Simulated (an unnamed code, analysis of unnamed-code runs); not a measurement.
# V_O (F centre) (0) in a 96-atom cell of Li2O (Fm-3m), part 2 of 2

How does the lattice of Li2O (Fm-3m) respond to V_O (F centre) at charge 0, and which states lie at the filling edge? The model is a cell of 96 host atoms with 1 O taken out.

unnamed code; plane-wave PAW DFT, PBEsol; relaxation and single points of a defect supercell.

So far: Set-up; Relaxation, PBEsol.

### Step 3. Levels and charges at this geometry

Level of this step: plane-wave PAW DFT, PBEsol; single point of a neutral defect supercell on the structure relaxed with PBEsol (unnamed code).

This run also reports how far each state near the gap is spread.

Input file q0.point/input.yaml:

```yaml
crystal:
  checkpoint: "../q0.relax_smeared.run"
  host: checkpoint
basis:
  ecutwfc: 420
  xc_grid: 2
hamiltonian:
  xc: pbesol
kpoints:
  mp_grid: { grid: [1, 1, 1] }
scf:
  occupations: { method: fermi_dirac, width: 0.01 }
  max_iter: 100
output:
  forces: true
  eigenvalues: true
  charged_corrections:
    epsilon: 2.93
    static_epsilon: 6.74
    defect_position: [0.5, 0.5, 0.5]
  eigenstates: { localisation: true }
  populations: true
  band_densities: [{ bands: [v1, v1] }, { bands: [c1, c1] }]
  write_density: true
  write_potential: true
  volumetric_format: npy
  elf: true
checkpoint:
  read: "../q0.relax_smeared.run"
  write: "../q0.point.run"
  compress: false
  write_wavefunctions: false
  write_every: 100000
```

The run is started by

```console
dft run input.yaml --threads 4 --pin off --max-ram 7536MiB --backend cpu --events-out ev --progress --plain --runs-dir out
```

Numbers of over 12 decimals in the logs are rounded to 6 here.

What it wrote:

```text
[...]
crystal.checkpoint: the structure is that of <dir>, a `relax` run, at its step 4: its result, under pbesol at a charge of 0 e; 95 atoms read, 0 with a starting moment; crystal.structure_sha256 for this input is
[...]
Crystal: 95 atoms, lattice volume = 768.519 Å³
Basis set: ecut = 420 eV, 15155 PW (Γ), exchange–correlation on 128×128×128 points (8 copies of the dense FFT grid, shifted against one another)
Bands: 284, of which v1, the nominal top of the filled ones, is band 189 counted from 1 (188 counted from 0)
Symmetry: 1 space group operations
[...]
k-points: 1
[...]
Stability of the state it starts from, as read at its close in the unpolarized treatment: not read negative (Ritz values of 1 − χ₀K, real part plus size of imaginary part, from 1.1 to 2.1, by its mixing steps under no symmetry)
[...]
SCF iter   1: F=—  HF=-30471.170961 eV  |F-HF|=—  |Δ(HF+E_count)|=         —  Δρ=1.24e-8  dr2=1.55e-12  ethr=1.00e-12  ⟨swp⟩=3.0  Hψ=661  notcnv=0
[...]
SCF iter   2: F=-30471.170961 eV  HF=-30471.170961 eV  |F-HF|=3.64e-12  |Δ(HF+E_count)|=    0.00e0  Δρ=6.93e-9  dr2=6.28e-13  ethr=1.00e-12  ⟨swp⟩=3.0  Hψ=666  notcnv=0
SCF 1 converged in 2 iterations: F = -30471.170961 eV  dr2 = 6.28e-13
[...]
SCF converged after 2 iterations
Free energy (F): -30471.170961 eV
[...]
Internal energy: -30471.170961 eV  (E = F + TS)
E sigma→0 (E₀):  -30471.170961 eV
Fermi energy:    6.629805 eV
[...]
--- Forces (eV/Å), atoms counted from 1 ---
  atom   1  Li     0.00168973     0.00490934     0.00071001
  atom   2  Li    -0.00010771     0.00109958    -0.00210293
  [... 1 atom left out ...]
  atom   4  Li     0.00050156    -0.00174293     0.00219341
  [... 15 atoms left out ...]
  atom  20  Li    -0.00373937     0.00136782    -0.00002242
  [... 10 atoms left out ...]
  atom  31  Li     0.00385888     0.00303926     0.00138639
  [... 7 atoms left out ...]
  atom  39  Li     0.00195176    -0.00051795     0.00053038
  [... 14 atoms left out ...]
  atom  54  Li     0.00014497    -0.00832792    -0.00056276
  [... 7 atoms left out ...]
  atom  62  Li    -0.00006857     0.00178019     0.00450150
  [... 9 atoms left out ...]
  atom  72  O     -0.00284790    -0.00124696    -0.00097969
  atom  73  Li     0.00444198     0.00153090    -0.00274791
  [... 9 atoms left out ...]
  atom  83  O     -0.00072505     0.00200580    -0.00104987
  [... 5 atoms left out ...]
  atom  89  Li    -0.00383559     0.00281982    -0.00164495
  [... 6 atoms left out ...]
  max |Σ_I F_I| component: 5.52e-7 eV/Å
--- Band table (eV) ---
[...]
--- Löwdin populations: 95 sites ---
  site symbol       q [e]
     0     Li      2.2757
     1     Li      2.2757
  [... 1 atom left out ...]
     3     Li      2.3719
  [... 15 atoms left out ...]
    19     Li      2.3725
  [... 10 atoms left out ...]
    30     Li      2.3714
  [... 7 atoms left out ...]
    38     Li      2.3719
  [... 14 atoms left out ...]
    53     Li      2.3724
  [... 7 atoms left out ...]
    61     Li      2.3717
  [... 9 atoms left out ...]
    71      O      7.2834
    72     Li      2.3728
  [... 9 atoms left out ...]
    82      O      7.2834
  [... 5 atoms left out ...]
    88     Li      2.3713
  [... 6 atoms left out ...]
  spilling = 0.015763 (of n_electrons = 378.000000)
--- Band densities, each state counted as filled ---
  window                                       electrons  max residual (eV)  cut levels
  bands: [v1, v1]                               2.000000             1.2e-9           0
  bands: [c1, c1]                               2.000000             1.2e-7           1
```

It took 5.1 s on 4 threads of Arm Neoverse V1, shared host; peak memory 0.91 GiB; 18 s of CPU time.

States next to the filling edge at the first k-point, on the run's own zero (eigenstates.tsv). The participation number counts the atoms that a state is spread over, of 95; bands count from 0.

| spin | band | energy (eV) | occupation | participation | largest share on | share |
| --- | --- | --- | --- | --- | --- | --- |
| both | 183 | 2.415 | 2.00 | 28.4 | O23 | 0.07 |
| both | 184 | 2.415 | 2.00 | 25.0 | O46 | 0.07 |
| both | 185 | 2.837 | 2.00 | 38.2 | O10 | 0.03 |
| both | 186 | 2.837 | 2.00 | 38.3 | O57 | 0.03 |
| both | 187 | 2.837 | 2.00 | 38.1 | O22 | 0.03 |
| both | 188 | 5.463 | 2.00 | 13.0 | Li73 | 0.10 |
| both | 189 | 7.803 | 0.00 | 86.3 | Li67 | 0.01 |
| both | 190 | 7.803 | 0.00 | 86.3 | Li88 | 0.01 |
| both | 191 | 7.842 | 0.00 | 86.0 | Li89 | 0.01 |
| both | 192 | 8.434 | 0.00 | 74.3 | O9 | 0.02 |
| both | 193 | 8.659 | 0.00 | 42.9 | Li89 | 0.06 |

Under PBEsol at the zone centre alone, the highest filled state is spread over 13 of 95 atoms, and the lowest empty one, 2.34 eV above it, is spread over 86 of 95 atoms.

Valence electrons by atom (Löwdin), nearest atoms first, with the excess over far atoms of the same element, which can also hold differences between inequivalent host sites (the log counts sites from 0):

| atom | distance from the centre (Å) | electrons | excess |
| --- | --- | --- | --- |
| Li54 | 2.07 | 2.372 | 0.097 |
| Li73 | 2.07 | 2.373 | 0.097 |
| Li62 | 2.07 | 2.372 | 0.096 |
| Li89 | 2.07 | 2.371 | 0.096 |
| Li20 | 2.07 | 2.373 | 0.097 |
| Li4 | 2.07 | 2.372 | 0.096 |
| Li39 | 2.08 | 2.372 | 0.096 |
| Li31 | 2.08 | 2.371 | 0.096 |

Smooth density of the highest filled band in the ac plane at fractional y = 0.500, through the centre, with atoms of O within 0.45 Å of it.

Values in Å⁻³, 13 rows by 16 columns, each cell a mean:
```
0.00 0.00 0.00 0.00 0.00 0.00 0.00 0.00 0.00 0.00 0.00 0.00 0.00 0.00 0.00 0.00
0.00 0.00 0.00 0.00 0.00 0.00 0.00 0.00 0.00 0.00 0.00 0.00 0.00 0.00 0.00 0.00
0.00 0.00 0.00 0.02 0.01 0.00 0.00 0.00 0.00 0.00 0.00 0.00 0.02 0.01 0.00 0.00
0.00 0.00 0.00 0.01 0.03 0.00 0.01 0.02 0.02 0.01 0.00 0.02 0.01 0.00 0.00 0.00
0.00 0.00 0.00 0.00 0.00 0.01 0.03 0.05 0.06 0.04 0.02 0.00 0.00 0.00 0.00 0.00
0.00 0.00 0.00 0.00 0.01 0.03 0.07 0.09 0.10 0.08 0.04 0.02 0.00 0.00 0.00 0.00
0.00 0.00 0.00 0.00 0.01 0.04 0.08 0.11 0.11 0.09 0.05 0.02 0.01 0.00 0.00 0.00
0.00 0.00 0.00 0.00 0.01 0.03 0.06 0.08 0.09 0.07 0.04 0.01 0.00 0.00 0.00 0.00
0.00 0.00 0.00 0.00 0.00 0.00 0.02 0.04 0.04 0.03 0.01 0.00 0.00 0.00 0.00 0.00
0.00 0.00 0.00 0.01 0.03 0.00 0.00 0.01 0.01 0.01 0.00 0.02 0.02 0.00 0.00 0.00
0.00 0.00 0.00 0.01 0.00 0.00 0.00 0.00 0.00 0.00 0.00 0.00 0.01 0.01 0.00 0.00
0.00 0.00 0.00 0.00 0.00 0.00 0.00 0.00 0.00 0.00 0.00 0.00 0.00 0.00 0.00 0.00
0.00 0.00 0.00 0.00 0.00 0.00 0.00 0.00 0.00 0.00 0.00 0.00 0.00 0.00 0.00 0.00
```
Columns run along a (9.2 Å), rows up along c (9.2 Å). Atoms in or near the plane, at fractional coordinates: O at (0.00, 0.00), O at (0.25, 0.25), O at (0.00, 0.50), O at (0.25, 0.75), O at (0.50, 0.00), O at (0.75, 0.25), O at (0.75, 0.75).

Smooth density of the lowest empty band in the ac plane at fractional y = 0.500, through the centre, with atoms of O within 0.45 Å of it.

Ten steps, logarithmic in the rise over the least value, from '_' (0.00 × 1e-2 Å⁻³) to '@' (1.07 × 1e-2 Å⁻³), each cell a mean:
```
::--++##%%@@@@@@@@%%**==::::--++##%%@@@@@@@@%%**==::
++==++**%%@@@@@@%%##**==++++==++##%%@@@@@@%%##**==++
####****####%%%%##******######****####%%%%##******##
%%%%##**++++++++++**##%%%%%%%%%%**++++++++==++##%%%%
@@@@%%##==++##**--**%%@@@@@@@@%%##++==##**--**%%@@@@
@@@@@@##++##@@%%++**%%@@@@@@@@@@##++##@@@@++**%%@@@@
@@@@@@##==**%%##==**%%@@@@@@@@%%##++**%%%%==**%%@@@@
@@@@%%##====++++--++##%%%%%%%%%%**==--++++--**##%%@@
%%####****######**++****######********####******##%%
**++++**##%%%%%%%%**++==++++====**##%%%%%%%%##**++**
----++##%%@@@@@@%%##++::......==**%%@@@@@@@@%%**==--
..--**##@@@@@@@@@@##**--____..==**%%@@@@@@@@%%##++::
::--++##%%@@@@@@@@##++::____..==**%%@@@@@@@@%%**==::
++==++##%%@@@@@@%%##++--------==**##%%@@@@%%##**====
####****##%%%%%%##**++++******++++**##%%%%##******##
%%%%##**++++**++++++####%%%%%%##**++++****++**##%%%%
@@@@%%##====##**--**%%%%@@@@@@%%##====##**--**%%@@@@
@@@@@@##++##@@%%++**%%@@@@@@@@@@##++##@@@@++**%%@@@@
@@@@@@##++**%%%%==**%%@@@@@@@@@@##++**%%%%++**%%@@@@
@@@@%%##====++==--**##%%@@@@@@%%##==--++++--++##%%@@
%%####******####******##%%%%####******####******##%%
**++++**##%%%%%%%%##**++****++++**##%%%%%%%%##++++**
----++##%%@@@@@@@@%%**==------++##%%@@@@@@@@%%**==--
..--**##@@@@@@@@@@%%##++::..--**##@@@@@@@@@@%%##++::
```
Columns run along a (9.2 Å), rows up along c (9.2 Å). Atoms in or near the plane, at fractional coordinates: O at (0.00, 0.00), O at (0.25, 0.25), O at (0.00, 0.50), O at (0.25, 0.75), O at (0.50, 0.00), O at (0.75, 0.25), O at (0.75, 0.75).

Electrostatic potential energy in the ac plane at fractional y = 0.500, through the centre, with atoms of O within 0.45 Å of it. With pseudopotentials it is smooth inside the atoms' cores, unlike the true potential.

Ten even steps from '_' (-40 eV) to '@' (8 eV), each cell a mean:
```
__--%%@@@@@@@@@@@@@@@@**..__--%%@@@@@@@@@@@@@@@@**..
**%%@@@@@@@@@@@@@@@@@@@@##**%%@@@@@@@@@@@@@@@@@@@@##
@@@@@@@@@@@@@@@@@@@@@@@@@@@@@@@@@@@@@@@@@@@@@@@@@@@@
@@@@@@@@@@@@%%@@@@@@@@@@@@@@@@@@@@@@@@%%@@@@@@@@@@@@
@@@@@@@@@@++::--%%@@@@@@@@@@@@@@@@@@**::--##@@@@@@@@
@@@@@@@@%%::____++@@@@@@@@@@@@@@@@%%::____++@@@@@@@@
@@@@@@@@@@--__..**@@@@@@@@@@@@@@@@@@==__..**@@@@@@@@
@@@@@@@@@@%%**##@@@@@@@@@@@@@@@@@@@@%%**##@@@@@@@@@@
@@@@@@@@@@@@@@@@@@@@@@@@@@@@@@@@@@@@@@@@@@@@@@@@@@@@
@@@@@@@@@@@@@@@@@@@@@@@@@@@@@@@@@@@@@@@@@@@@@@@@@@@@
::**@@@@@@@@@@@@@@@@@@@@@@@@@@@@@@@@@@@@@@@@@@@@%%==
__::%%@@@@@@@@@@@@@@@@@@@@@@@@@@@@@@@@@@@@@@@@@@++__
__--%%@@@@@@@@@@@@@@@@@@@@@@@@@@@@@@@@@@@@@@@@@@**..
**%%@@@@@@@@@@@@@@@@@@@@@@@@@@@@@@@@@@@@@@@@@@@@@@##
@@@@@@@@@@@@@@@@@@@@@@@@@@@@@@@@@@@@@@@@@@@@@@@@@@@@
@@@@@@@@@@@@@@@@@@@@@@@@@@@@@@@@@@@@@@@@@@@@@@@@@@@@
@@@@@@@@@@**--==%%@@@@@@@@@@@@@@@@@@**----%%@@@@@@@@
@@@@@@@@%%::____++@@@@@@@@@@@@@@@@%%::____++@@@@@@@@
@@@@@@@@%%--__..**@@@@@@@@@@@@@@@@@@--__..**@@@@@@@@
@@@@@@@@@@%%**##@@@@@@@@@@@@@@@@@@@@%%****@@@@@@@@@@
@@@@@@@@@@@@@@@@@@@@@@@@@@@@@@@@@@@@@@@@@@@@@@@@@@@@
@@@@@@@@@@@@@@@@@@@@@@@@@@@@@@@@@@@@@@@@@@@@@@@@@@@@
::**@@@@@@@@@@@@@@@@@@%%==::**@@@@@@@@@@@@@@@@@@%%==
__::%%@@@@@@@@@@@@@@@@++____::%%@@@@@@@@@@@@@@@@++__
```
Columns run along a (9.2 Å; values clipped at the 3rd and 97th percentile), rows up along c (9.2 Å). Atoms in or near the plane, at fractional coordinates: O at (0.00, 0.00), O at (0.25, 0.25), O at (0.00, 0.50), O at (0.25, 0.75), O at (0.50, 0.00), O at (0.75, 0.25), O at (0.75, 0.75).

From the caveats of place-levels on the PBEsol run of this state at the zone centre alone, each cut to its opening words:

- charge 0: its only k-point is the zone centre, where a defect's energies can be off by tenths of an eV or more

### Step 4. What came out

```
charge                                                                 : 0
total moment                                                           : none, the run has no spin polarisation
energy gained in the first finished relaxation of this state as set up : 0.99 eV, from the randomly displaced start
largest displacement from the ideal sites                              : 0.09 Å
atoms nearest to the centre                                            : Li 2.07, Li 2.07, Li 2.07, Li 2.07, Li 2.07, Li 2.07, Li 2.08, Li 2.08 Å
highest filled state at the first k-point                              : spread over 13 of 95 atoms
lowest empty state at the first k-point                                : 2.34 eV above it, spread over 86 of 95 atoms
```

**Reading.** At charge 0 the cell relaxes by 0.99 eV from its start (a figure that depends in part on that start) in its first finished relaxation; after the last one (PBEsol) atoms stand up to 0.09 Å from the ideal sites; at the first k-point the highest filled state is spread over 13 of 95 atoms and the lowest empty one lies 2.34 eV above it. place-levels (PBEsol) holds charge 0 at 0 μB, and puts (+1/0) at 2.38 eV above the valence top, with a gap of 4.88 eV. The energy fell by 0.987 eV from the randomly displaced start; against the sites as typed, Li89 ends farthest off, by 0.09 Å, once the mean shift is taken out. Limits: sampling at the zone centre alone can move energies of charged and open-shell states by tenths of an eV or more in cells of this size; PBEsol makes the gap too small and tends to spread out bound carriers.

[Logs are printed without paths, hosts, clocks, repeated set-up lines and the standing remarks that a program may print on its own settings, such as how far it seeks lower states.]

[Hosts, paths, dates, database ids (printed as entryN), source tags and the programs' standing remarks are cut or masked in the printed files.]

[A defect's name tells the site on which it was built; relaxed atoms can leave that site.]

[For some hosts the program warned that the k-mesh of the response run may be too coarse for force constants and the static dielectric constant; such warnings are not shown here.]
